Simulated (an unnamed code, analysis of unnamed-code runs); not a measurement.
# The vacancy V_F in ScOF (P2_1/c) at charge 0

Wanted: the geometry of V_F at charge 0 in ScOF (P2_1/c), and the states that it brings. We take a cell of 48 host atoms with 1 F taken out.

Method: plane-wave PAW DFT, LDA; relaxation and single points of a defect supercell, in the unnamed code.

## (1) The starting structure

The cell holds 47 atoms: 16 Sc, 16 O and 15 F. Cell: a = 9.350 Å, b = 8.304 Å, c = 9.350 Å, α = 109.8°, β = 114.4°, γ = 108.8°. It derives from ScOF (space group P2_1/c). Nearest the centre at fractional (0.492, 0.800, 0.634): Sc11 at 2.10 Å, Sc14 at 2.15 Å, Sc1 at 2.22 Å, O21 at 2.52 Å, F43 at 2.53 Å, F46 at 2.69 Å, F45 at 2.69 Å, F37 at 2.73 Å.

The host's dielectric constants go in as inputs: principal values (3.32, 3.97, 4.06) for the electrons alone, principal values (9.11, 14.46, 15.47) with the ions, from a response run on this crystal (DFPT, PBEsol) at that run's own cell.

The cell's shortest repeat is 8.3 Å.

The run is spin-polarised, with the moment locked to 1 μB.

## (2) Relaxing the atoms, LDA

Each atom starts 0.08 Å or so off its site in a random direction. Forces are taken at the zone centre alone. The electron count is odd, so at least one spin is unpaired; this run locks the moment at 1 μB.

Contents of q0_M1.relax_smeared/input.yaml:

```yaml
crystal:
  lattice:
    - [-5.9865333, 5.06681569, 5.09065811]
    - [4.1971441, -5.06681569, 5.0671011]
    - [5.9865333, 5.06681569, -5.09065811]
  atoms:
    - { symbol: Sc, position: [0.3795002, 0.49036002, 0.58164504] }
    - { symbol: Sc, position: [0.3795002, 0.99036002, 0.08164504] }
    - { symbol: Sc, position: [0.8795002, 0.49036002, 0.08164504] }
    - { symbol: Sc, position: [0.8795002, 0.99036002, 0.58164504] }
    - { symbol: Sc, position: [0.09128502, 0.25963998, 0.13914018] }
    - { symbol: Sc, position: [0.09128502, 0.75963998, 0.63914018] }
    - { symbol: Sc, position: [0.59128502, 0.25963998, 0.63914018] }
    - { symbol: Sc, position: [0.59128502, 0.75963998, 0.13914018] }
    - { symbol: Sc, position: [0.1204998, 0.00963998, 0.41835496] }
    - { symbol: Sc, position: [0.1204998, 0.50963998, 0.91835496] }
    - { symbol: Sc, position: [0.6204998, 0.00963998, 0.91835496] }
    - { symbol: Sc, position: [0.6204998, 0.50963998, 0.41835496] }
    - { symbol: Sc, position: [0.40871498, 0.24036002, 0.86085982] }
    - { symbol: Sc, position: [0.40871498, 0.74036002, 0.36085982] }
    - { symbol: Sc, position: [0.90871498, 0.24036002, 0.36085982] }
    - { symbol: Sc, position: [0.90871498, 0.74036002, 0.86085982] }
    - { symbol: O, position: [0.37908603, 0.27855367, 0.64574023] }
    - { symbol: O, position: [0.37908603, 0.77855367, 0.14574023] }
    - { symbol: O, position: [0.87908603, 0.27855367, 0.14574023] }
    - { symbol: O, position: [0.87908603, 0.77855367, 0.64574023] }
    - { symbol: O, position: [0.36718656, 0.47144633, 0.35053235] }
    - { symbol: O, position: [0.36718656, 0.97144633, 0.85053235] }
    - { symbol: O, position: [0.86718656, 0.47144633, 0.85053235] }
    - { symbol: O, position: [0.86718656, 0.97144633, 0.35053235] }
    - { symbol: O, position: [0.12091397, 0.22144633, 0.35425977] }
    - { symbol: O, position: [0.12091397, 0.72144633, 0.85425977] }
    - { symbol: O, position: [0.62091397, 0.22144633, 0.85425977] }
    - { symbol: O, position: [0.62091397, 0.72144633, 0.35425977] }
    - { symbol: O, position: [0.13281344, 0.02855367, 0.64946765] }
    - { symbol: O, position: [0.13281344, 0.52855367, 0.14946765] }
    - { symbol: O, position: [0.63281344, 0.02855367, 0.14946765] }
    - { symbol: O, position: [0.63281344, 0.52855367, 0.64946765] }
    - { symbol: F, position: [0.49153777, 0.30013395, 0.13429603] }
    - { symbol: F, position: [0.49153777, 0.80013395, 0.63429603] }
    - { symbol: F, position: [0.99153777, 0.30013395, 0.63429603] }
    - { symbol: F, position: [0.99153777, 0.80013395, 0.13429603] }
    - { symbol: F, position: [0.33416209, 0.44986605, 0.94140382] }
    - { symbol: F, position: [0.33416209, 0.94986605, 0.44140382] }
    - { symbol: F, position: [0.83416209, 0.44986605, 0.44140382] }
    - { symbol: F, position: [0.83416209, 0.94986605, 0.94140382] }
    - { symbol: F, position: [0.00846223, 0.19986605, 0.86570397] }
    - { symbol: F, position: [0.00846223, 0.69986605, 0.36570397] }
    - { symbol: F, position: [0.50846223, 0.19986605, 0.36570397] }
    - { symbol: F, position: [0.50846223, 0.69986605, 0.86570397] }
    - { symbol: F, position: [0.16583791, 0.05013395, 0.05859618] }
    - { symbol: F, position: [0.16583791, 0.55013395, 0.55859618] }
    - { symbol: F, position: [0.66583791, 0.05013395, 0.55859618] }
    - { symbol: F, position: [0.66583791, 0.55013395, 0.05859618] }
  supercell: [1, 1, 1]
  defects: [{ vacancy: 33 }]
basis:
  ecutwfc: 420
  xc_grid: 2
hamiltonian:
  xc: lda
kpoints:
  mp_grid: { grid: [1, 1, 1] }
magnetization:
  spin_polarized: true
  initial_magnetization: 1
  spin_locking: { lock_magnetization: hard }
scf:
  occupations: { method: fermi_dirac, width: 0.01 }
  max_iter: 100
output:
  forces: true
  charged_corrections:
    epsilon: [[3.33, 0.0, -0.09], [0.0, 4.06, 0.0], [-0.09, 0.0, 3.96]]
    static_epsilon: [[9.23, 0.0, -0.78], [0.0, 15.47, 0.0], [-0.78, 0.0, 14.34]]
relax:
  f_tol: 0.01
  max_steps: 80
  random_displacement: { amplitude: 0.08, seed: 7 }
checkpoint:
  write: "../q0_M1.relax_smeared.run"
  compress: false
  write_wavefunctions: true
  write_every: 100000
```

On the command line:

```bash
$ dft run input.yaml --threads 4 --pin off --max-ram 7536MiB --backend cpu --events-out ev --progress --plain --runs-dir out
```

Numbers of over 12 decimals in the logs are rounded to 6 here.

Log:

```text
[... repeated set-up lines and file paths are left out, and long positions are rounded to six places ...]
Engine: dft, x86_64-unknown-linux-gnu
Pseudopotentials: kind: paw
Pseudopotential: Sc, paw, valence charge 11, recommended cutoff 420 eV (normal), Sc.paw
Pseudopotential: O, paw, valence charge 6, recommended cutoff 420 eV (normal), O.paw
Pseudopotential: F, paw, valence charge 7, recommended cutoff 420 eV (normal), F.paw
Functional definition: SPW92
  exchange = slater_x
  correlation = pw_c
Crystal: 47 atoms, lattice volume = 523.915 Å³
Basis set: ecut = 420 eV, 10199 PW (Γ), exchange–correlation on 128×120×128 points (8 copies of the dense FFT grid, shifted against one another)
Bands: 236, of which v1, the nominal top of the filled ones, is band 189 counted from 1 (188 counted from 0)
Symmetry: 1 space group operations
k-points: 1
Non-local potential: Sc, projectors of the file, l = 0: 3, l = 1: 2, l = 2: 3, l = 3: 1
Non-local potential: O, projectors of the file, l = 0: 2, l = 1: 2, l = 2: 1
Non-local potential: F, projectors of the file, l = 0: 2, l = 1: 2, l = 2: 1
PAW form: soft (Blöchl's): semilocal exchange-correlation on the pseudo side does not see the compensation charge
PAW frozen core: Sc, regenerated for the run's functional, and the local potential with it (the file was generated under x = pbe(κ = 0.804, μ = 0.219515), c = pbe(β = 0.066725))
PAW frozen core: O, regenerated for the run's functional, and the local potential with it (the file was generated under x = pbe(κ = 0.804, μ = 0.219515), c = pbe(β = 0.066725))
PAW frozen core: F, regenerated for the run's functional, and the local potential with it (the file was generated under x = pbe(κ = 0.804, μ = 0.219515), c = pbe(β = 0.066725))
PAW one-centre angular grid: Sc, 590 points (default); XC on 64 Gauss nodes
PAW one-centre angular grid: O, 110 points (default); XC on 64 Gauss nodes
PAW one-centre angular grid: F, 110 points (default); XC on 64 Gauss nodes
Initial density: superposition of atomic densities (chi_scale 0.1, normalization cell, long waves kept (reshape's long-wave potential 0.33 eV rms))
Starting moments: Σ|m| = 1 μB on 47 of 47 sites
Initial wavefunctions: pseudopotential atomic-orbital guess
Functional: x = slater, c = lda
SCF iter   1: F=—  HF=-54272.848598 eV  |F-HF|=—  |Δ(HF+E_count)|=         —  Δρ=1.21e-1 (↑1.21e-1 ↓1.19e-1)  dr2=3.81e2  dr2_m=9.74e-2  M=1.000 μB ∫|m|=1.065 μB  β_m=0.30  ethr=3.10e-3  ⟨swp⟩=6.0  Hψ=1566  notcnv=0  defer=52
preconditioner: auto → Resta (q_TF=auto, 2.583 Å⁻¹)  ε∞=6.7  [insulator: Δε(μ)=0.155 eV  Ē_g=10.736 eV  σ=0.010 eV  W_gap=1.00  n_scr=152 (ndim 8)  ℏωp=25.6 eV  f_vac=0.000  D(μ)=0.08/eV (n_scr^D=0)  ε∞_Penn≈6.7]
spin=Collinear: Resta preconditioning applied to the charge; magnetization (m = ρ↑ − ρ↓) channel mixes plain (no charge-response kernel on spin).
SCF iter   2: F=—  HF=-54282.060544 eV  |F-HF|=—  |Δ(HF+E_count)|=    9.21e0  Δρ=3.14e-2 (↑3.14e-2 ↓3.07e-2)  dr2=6.03e1  dr2_m=3.49e-2  M=1.000 μB ∫|m|=1.032 μB  β_m=0.35  ethr=3.10e-3  ⟨swp⟩=4.0  Hψ=1015  notcnv=0  defer=86
SCF iter   3: F=—  HF=-54299.959366 eV  |F-HF|=—  |Δ(HF+E_count)|=    1.79e1  Δρ=1.92e-2 (↑1.88e-2 ↓1.92e-2)  dr2=2.13e1  dr2_m=1.42e-2  M=1.000 μB ∫|m|=1.031 μB  β_m=0.63  ethr=3.10e-3  ⟨swp⟩=3.5  Hψ=755  notcnv=0  defer=84
SCF iter   4: F=—  HF=-54310.086721 eV  |F-HF|=—  |Δ(HF+E_count)|=    1.01e1  Δρ=9.30e-3 (↑9.30e-3 ↓9.23e-3)  dr2=1.76e0  dr2_m=2.26e-3  M=1.000 μB ∫|m|=1.036 μB  β_m=0.65  ethr=3.10e-3  ⟨swp⟩=3.0  Hψ=811  notcnv=0  defer=84
SCF iter   5: F=—  HF=-54310.236980 eV  |F-HF|=—  |Δ(HF+E_count)|=   1.50e-1  Δρ=3.77e-3 (↑3.67e-3 ↓3.77e-3)  dr2=2.59e-1  dr2_m=7.42e-4  M=1.000 μB ∫|m|=1.035 μB  β_m=0.71  ethr=4.67e-4  ⟨swp⟩=4.0  Hψ=801  notcnv=0  defer=84
SCF iter   6: F=—  HF=-54310.509617 eV  |F-HF|=—  |Δ(HF+E_count)|=         —  Δρ=1.41e-3 (↑1.40e-3 ↓1.41e-3)  dr2=4.07e-2  dr2_m=6.50e-5  M=1.000 μB ∫|m|=1.029 μB  β_m=0.71  ethr=6.86e-5  ⟨swp⟩=4.0  Hψ=745  notcnv=0  defer=84
Mixer restart at iter 6: flushing history
SCF iter   7: F=—  HF=-54310.535810 eV  |F-HF|=—  |Δ(HF+E_count)|=   2.62e-2  Δρ=7.15e-4 (↑7.10e-4 ↓7.15e-4)  dr2=1.44e-2  dr2_m=1.13e-5  M=1.000 μB ∫|m|=1.028 μB  β_m=0.86  ethr=1.08e-5  ⟨swp⟩=3.0  Hψ=732  notcnv=0  defer=84
SCF iter   8: F=—  HF=-54310.537561 eV  |F-HF|=—  |Δ(HF+E_count)|=   1.75e-3  Δρ=6.01e-4 (↑6.01e-4 ↓5.99e-4)  dr2=6.03e-3  dr2_m=7.38e-7  M=1.000 μB ∫|m|=1.028 μB  β_m=0.79  ethr=3.81e-6  ⟨swp⟩=2.0  Hψ=731  notcnv=0  defer=84
SCF iter   9: F=—  HF=-54310.536889 eV  |F-HF|=—  |Δ(HF+E_count)|=   6.72e-4  Δρ=1.13e-4 (↑1.13e-4 ↓1.11e-4)  dr2=3.82e-4  dr2_m=5.68e-7  M=1.000 μB ∫|m|=1.027 μB  β_m=0.90  ethr=1.60e-6  ⟨swp⟩=2.0  Hψ=732  notcnv=0  defer=84
SCF iter  10: F=—  HF=-54310.536988 eV  |F-HF|=—  |Δ(HF+E_count)|=   9.92e-5  Δρ=3.42e-5 (↑3.42e-5 ↓3.40e-5)  dr2=2.82e-5  dr2_m=4.59e-8  M=1.000 μB ∫|m|=1.027 μB  β_m=0.92  ethr=1.01e-7  ⟨swp⟩=2.0  Hψ=698  notcnv=0  defer=84
SCF iter  11: F=—  HF=-54310.536982 eV  |F-HF|=—  |Δ(HF+E_count)|=   6.00e-6  Δρ=2.51e-5 (↑2.51e-5 ↓2.45e-5)  dr2=8.11e-6  dr2_m=2.30e-8  M=1.000 μB ∫|m|=1.027 μB  β_m=0.83  ethr=7.49e-9  ⟨swp⟩=2.0  Hψ=721  notcnv=0  defer=84
SCF iter  12: F=—  HF=-54310.536987 eV  |F-HF|=—  |Δ(HF+E_count)|=   4.89e-6  Δρ=4.64e-6 (↑4.64e-6 ↓4.31e-6)  dr2=3.61e-7  dr2_m=4.20e-9  M=1.000 μB ∫|m|=1.027 μB  β_m=0.83  ethr=2.15e-9  ⟨swp⟩=2.0  Hψ=721  notcnv=0  defer=84
SCF iter  13: F=-54310.536987 eV  HF=-54310.536987 eV  |F-HF|=1.95e-8  |Δ(HF+E_count)|=   8.18e-8  Δρ=1.54e-6 (↑1.52e-6 ↓1.54e-6)  dr2=5.80e-8  dr2_m=7.36e-11  M=1.000 μB ∫|m|=1.027 μB  ethr=9.58e-11  ⟨swp⟩=1.0  Hψ=1327  notcnv=0
SCF 1 converged in 13 iterations: F = -54310.536987 eV  dr2 = 5.80e-8
  greatest PAW one-centre occupation: 0.998 electrons in one spin orbital (limit 2), on the Sc atom at site 15 (counted from 0), in its partial waves of l = 0
relax step   1: F+E_penalty+E_count = -54310.53698697 eV  Δ(F+E_penalty+E_count) = +0.000e0 eV  max|allowed force component| = 2.135e0 eV/Å  Δτ_max = 0.0000 Å  (13 SCF iters, dr2 threshold 2.50e-6 eV, accepted)
[... the SCF cycles and remarks between the steps are left out from here to the last step ...]
relax step   2: F+E_penalty+E_count = -54312.05113265 eV  Δ(F+E_penalty+E_count) = -1.514e0 eV  max|allowed force component| = 9.427e-1 eV/Å  Δτ_max = 0.1169 Å  (7 SCF iters, dr2 threshold 1.00e-4 eV, accepted)
relax step   3: F+E_penalty+E_count = -54312.49511634 eV  Δ(F+E_penalty+E_count) = -4.440e-1 eV  max|allowed force component| = 7.866e-2 eV/Å  Δτ_max = 0.0949 Å  (6 SCF iters, dr2 threshold 5.55e-5 eV, accepted)
relax step   4: F+E_penalty+E_count = -54312.50130072 eV  Δ(F+E_penalty+E_count) = -6.184e-3 eV  max|allowed force component| = 3.438e-2 eV/Å  Δτ_max = 0.0296 Å  (8 SCF iters, dr2 threshold 3.87e-7 eV, accepted)
SCF iter   1: F=—  HF=-54312.501931 eV  |F-HF|=—  |Δ(HF+E_count)|=         —  Δρ=4.80e-4 (↑4.80e-4 ↓4.53e-4)  dr2=2.34e-3  dr2_m=7.84e-6  M=1.000 μB ∫|m|=1.030 μB  β_m=0.65  ethr=6.50e-6  ⟨swp⟩=5.0  Hψ=1036  notcnv=0  defer=82
SCF iter   2: F=—  HF=-54312.502378 eV  |F-HF|=—  |Δ(HF+E_count)|=   4.46e-4  Δρ=1.48e-4 (↑1.48e-4 ↓1.41e-4)  dr2=2.22e-4  dr2_m=9.29e-7  M=1.000 μB ∫|m|=1.030 μB  β_m=0.59  ethr=6.20e-7  ⟨swp⟩=2.0  Hψ=780  notcnv=0  defer=82
SCF iter   3: F=—  HF=-54312.502322 eV  |F-HF|=—  |Δ(HF+E_count)|=   5.51e-5  Δρ=3.93e-5 (↑3.89e-5 ↓3.93e-5)  dr2=1.42e-5  dr2_m=5.41e-8  M=1.000 μB ∫|m|=1.030 μB  β_m=0.66  ethr=5.90e-8  ⟨swp⟩=2.0  Hψ=703  notcnv=0  defer=82
SCF iter   4: F=—  HF=-54312.502323 eV  |F-HF|=—  |Δ(HF+E_count)|=   4.51e-7  Δρ=1.47e-5 (↑1.47e-5 ↓1.44e-5)  dr2=2.55e-6  dr2_m=1.11e-8  M=1.000 μB ∫|m|=1.030 μB  β_m=0.69  ethr=3.76e-9  ⟨swp⟩=2.5  Hψ=666  notcnv=0  defer=82
SCF iter   5: F=—  HF=-54312.502324 eV  |F-HF|=—  |Δ(HF+E_count)|=   5.92e-7  Δρ=2.82e-6 (↑2.82e-6 ↓2.79e-6)  dr2=1.95e-7  dr2_m=2.04e-9  M=1.000 μB ∫|m|=1.030 μB  β_m=0.81  ethr=6.76e-10  ⟨swp⟩=2.5  Hψ=692  notcnv=0  defer=82
SCF iter   6: F=—  HF=-54312.502324 eV  |F-HF|=—  |Δ(HF+E_count)|=   6.62e-8  Δρ=1.05e-6 (↑1.05e-6 ↓1.03e-6)  dr2=2.26e-8  dr2_m=1.02e-10  M=1.000 μB ∫|m|=1.030 μB  β_m=0.89  ethr=5.16e-11  ⟨swp⟩=2.5  Hψ=692  notcnv=0  defer=82
SCF iter   7: F=-54312.502324 eV  HF=-54312.502324 eV  |F-HF|=1.10e-8  |Δ(HF+E_count)|=   1.68e-8  Δρ=7.95e-7 (↑7.95e-7 ↓6.74e-7)  dr2=1.29e-8  dr2_m=1.67e-10  M=1.000 μB ∫|m|=1.030 μB  ethr=6.00e-12  ⟨swp⟩=2.0  Hψ=1321  notcnv=0
SCF 5 converged in 7 iterations: F = -54312.502324 eV  dr2 = 1.29e-8
relax step   5: F+E_penalty+E_count = -54312.50232359 eV  Δ(F+E_penalty+E_count) = -1.023e-3 eV  max|allowed force component| = 9.978e-3 eV/Å  Δτ_max = 0.0184 Å  (7 SCF iters, accepted)
NSCF: frozen V_eff on 1 k-points
the band table was solved once a step of the walk had ended and its energy, with any forces and stress, was formed, with the checks that follow a solve (1944 applications of the Hamiltonian). They found nothing against the state; [...]
SCF converged after 7 iterations
Stability checked in part: among states of this total moment the steps that led to this state did not find it unstable. No probe was made; neither looks for a lower state of another moment (fixed_total_moment; see scf.lower_state_search)
Magnetization: 1.0000 μB (189.0000 up, 188.0000 down)
Absolute magnetization: 1.0310 μB (∫|ρ↑−ρ↓|, with the PAW one-centre terms)
Spin contamination: 0.0008 ħ² per cell (⟨S²⟩ above its minimum at these occupations)
Per-site moments (μB) at R_I (Å): [(0.067947, 0.839851), (0.0023268, 0.839891), (0.000937482, 0.841734), [... 44 left out ...]
Free energy (F): -54312.502324 eV
Harris-Foulkes:  -54312.502324 eV  (|F-HF|=1.10e-8)
Internal energy: -54312.502324 eV  (E = F + TS)
E sigma→0 (E₀):  -54312.502324 eV
Fermi energy:    11.451043 (↑ 11.639512, ↓ 9.658323) eV
--- Per-component energies (eV) ---
  E_band       = -2755.059741
  E_kinetic    = 10129.369481
  E_local      = -25932.802335  (includes V_loc(G=0)·N_el)
  E_nonlocal   = 3246.496620
  E_hartree    = 9182.444297
  E_xc         = -4026.884985
  E_vxc        = -5124.851649  (∫ρ·V_xc dr)
  E_paw        = -19709.802207  (= ΣΔE_a)
  E_vpaw       = -3438.230774  (= ΣTr[D̂ρ^β])
  E_aug_tail   = 0.071430  (compensation charges beyond the density's cutoff)
  E_ewald      = -27209.522908
  E_core_change = 8.128284  (= ΣΔE_core)
  E_smearing   = -0.000000  (= −TS)
  E_closure    = 0.000000  (closes the sum)
  Σ components = -54312.502324   (vs F -54312.502324, Δ=0.00e0)
--- Forces (eV/Å), atoms counted from 1 ---
  atom   1  Sc     0.00183536    -0.00427049     0.00498302
  atom   2  Sc    -0.00092916    -0.00136756     0.00096206
  [... 8 atoms left out ...]
  atom  11  Sc    -0.00375476    -0.00302325     0.00125392
  [... 2 atoms left out ...]
  atom  14  Sc     0.00303398     0.00876934    -0.00753702
  [... 6 atoms left out ...]
  atom  21  O     -0.00997651    -0.00147167    -0.00247330
  [... 5 atoms left out ...]
  atom  27  O      0.00417029    -0.00110010     0.00065668
  [... 9 atoms left out ...]
  atom  37  F     -0.00171709    -0.00120297     0.00279759
  [... 1 atom left out ...]
  atom  39  F     -0.00061273     0.00335883    -0.00010133
  [... 3 atoms left out ...]
  atom  43  F      0.00060696     0.00295286    -0.00238780
  [... 1 atom left out ...]
  atom  45  F     -0.00011186     0.00023255    -0.00432715
  atom  46  F     -0.00154717    -0.00171914     0.00810216
  [... 1 atom left out ...]
  max |Σ_I F_I| component: 5.28e-5 eV/Å
--- Band table (eV) ---
  k-point 0 ↑: bands = ["-39.0054", "-38.9908", "-38.9769", "-38.9648", [... 228 left out ...] "14.0896", "14.1253", "14.2442", "14.2656"]
  k-point 0 ↓: bands = ["-39.0011", "-38.9855", "-38.9737", "-38.9624", [... 228 left out ...] "14.1107", "14.1634", "14.2956", "14.3159"]
--- Relaxed structure (5 steps of the walk, 5 accepted, 0 SCFs on fresh bases) ---
  F+E_penalty+E_count = -54312.50232359 eV   max|allowed force component| = 9.978e-3 eV/Å
  atoms:
    - { symbol: Sc, position: [0.376481, 0.487332, 0.583057] }
    - { symbol: Sc, position: [0.377810, 0.991226, 0.080640] }
    [... 8 atoms left out ...]
    - { symbol: Sc, position: [0.620495, 0.010935, 0.920257] }
    [... 2 atoms left out ...]
    - { symbol: Sc, position: [0.405986, 0.740355, 0.355868] }
    [... 6 atoms left out ...]
    - { symbol: O, position: [0.367573, 0.482932, 0.359352] }
    [... 5 atoms left out ...]
    - { symbol: O, position: [0.619833, 0.219610, 0.853141] }
    [... 9 atoms left out ...]
    - { symbol: F, position: [0.330878, 0.948161, 0.436660] }
    [... 1 atom left out ...]
    - { symbol: F, position: [0.832495, 0.951758, 0.938301] }
    [... 3 atoms left out ...]
    - { symbol: F, position: [0.509126, 0.704675, 0.863534] }
    [... 1 atom left out ...]
    - { symbol: F, position: [0.165088, 0.549093, 0.560207] }
    - { symbol: F, position: [0.662642, 0.046501, 0.559352] }
    [... 1 atom left out ...]
```

Run time: 27 s. Hardware: 4 threads of Intel Xeon Platinum 8488C (Sapphire Rapids), shared host; peak memory 1.1 GiB; 99 s of CPU time.

Step by step:

| step | energy less that of the first step (eV) | largest force component (eV/Å) |
| --- | --- | --- |
| 1 | 0.0000 | 2.1349 |
| 2 | -1.5141 | 0.9427 |
| 3 | -1.9581 | 0.0787 |
| 4 | -1.9643 | 0.0344 |
| 5 | -1.9653 | 0.0100 |

The atoms that moved most (Å, from the sites as typed, ahead of the random displacement, the mean shift of all atoms taken out):

| atom | dx | dy | dz | length |
| --- | --- | --- | --- | --- |
| O21 | 0.093 | 0.001 | 0.021 | 0.096 |
| F43 | -0.002 | -0.020 | 0.045 | 0.049 |
| F36 | -0.023 | -0.029 | 0.032 | 0.048 |
| F33 | 0.029 | -0.026 | -0.025 | 0.046 |
| Sc1 | 0.008 | 0.019 | -0.032 | 0.038 |
| F46 | 0.003 | 0.018 | -0.032 | 0.037 |
| Sc14 | -0.019 | -0.027 | 0.018 | 0.037 |
| F40 | -0.015 | 0.024 | 0.020 | 0.035 |

The largest force component ends at 0.0100 eV/Å, within the tolerance of 0.01 eV/Å. The energy fell by 1.97 eV, counted from the randomly displaced start.

Neighbours of the ideal centre at the end:

| atom | distance (Å) |
| --- | --- |
| Sc11 | 2.115 |
| Sc14 | 2.194 |
| Sc1 | 2.251 |
| O21 | 2.423 |
| F43 | 2.489 |
| F46 | 2.651 |
| F45 | 2.705 |
| F39 | 2.708 |
| F37 | 2.761 |

(Part 1 of 2 ends here.)

[Logs are printed without paths, hosts, clocks, repeated set-up lines and the standing remarks that a program may print on its own settings, such as how far it seeks lower states.]

[Hosts, paths, dates, database ids (printed as entryN), source tags and the programs' standing remarks are cut or masked in the printed files.]

[A defect's name tells the site on which it was built; relaxed atoms can leave that site.]

[For some hosts the program warned that the k-mesh of the response run may be too coarse for force constants and the static dielectric constant; such warnings are not shown here.]
